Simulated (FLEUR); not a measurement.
```cif
data_cecusn
_symmetry_space_group_name_H-M 'P6_3/mmc'
_symmetry_Int_Tables_number 194
_cell_length_a 4.5830
_cell_length_b 4.5830
_cell_length_c 7.8650
_cell_angle_alpha 90.000
_cell_angle_beta 90.000
_cell_angle_gamma 120.000
_cell_volume 143.06
loop_
_atom_site_label
_atom_site_type_symbol
_atom_site_symmetry_multiplicity
_atom_site_Wyckoff_symbol
_atom_site_fract_x
_atom_site_fract_y
_atom_site_fract_z
_atom_site_occupancy
Ce1 Ce 2 a 0.00000 0.00000 0.00000 1
Cu1 Cu 2 c 0.33333 0.66667 0.25000 1
Sn1 Sn 2 d 0.33333 0.66667 0.75000 1
_calc_subject 'Magnetic state of CeCuSn from several starts'
_calc_method 'PBE with U = 6 eV on Ce f; all-electron FLAPW, Dirac cores, scalar-relativistic bands (and 1 further level or step)'
_calc_program 'FLEUR MaX-R8.1'
_calc_settings_of_one_run 'kmax 3.6 1/bohr, gmax 10.8 1/bohr, muffin tin radii Ce: 2.8, Cu: 2.44, Sn: 2.44 bohr, lmax Ce: [10, 8], Cu: [10, 8], Sn: [10, 8], hist occupations, smearing width 0.1 eV, mixer Anderson, mixing 0.05, max iterations 120, stop 0.0001 me/bohr³, collinear spin, 10×10×6 k-mesh, double counting FLL, mesh matched on, seeded occupations whole cubic f orbitals, Hund's first rule, starting moments 1 -1 0 0 0 0 μB'
_calc_cost '3 runs, 41 min in all on 8 MPI ranks of Arm Neoverse V1, shared host (the runs of this entry)'
_calc_notes 'Known weakness: open f shell state may not be lowest. The f shell was seeded by Hund’s rules, so the run need not end in the lowest state; crystal-field states that mix several m can carry less. Only 2 starts were tried; other patterns of signs, canted and longer-period orders were not.'
_calc_lowest_state_found 'antiferromagnetic (initial antiferro +-)'
_calc_largest_site_spin_moment '0.954 μB'
_calc_next_finished_state 'ferromagnetic, 5.33 meV a seeded atom higher'
_calc_orbital_moment_on_the_atom_of_largest_spin_along_its_spin_spin_orbit_run '-2.91 μB'
_calc_spin_plus_orbital_moment 'Ce 1.90 μB'
```

[Logs and program files are shortened in this print: banners, set-up blocks, solver, clock and traceback lines can be left out without a mark of their own.]

[Logs are printed without paths, hosts, clocks, repeated set-up lines and the standing remarks that a program may print on its own settings, such as how far it seeks lower states.]

[Hosts, paths, dates, database ids (printed as entryN), source tags and the programs' standing remarks are cut or masked in the printed files.]

[Where a cell is said to come from a database of computed structures, the database is the Materials Project.]
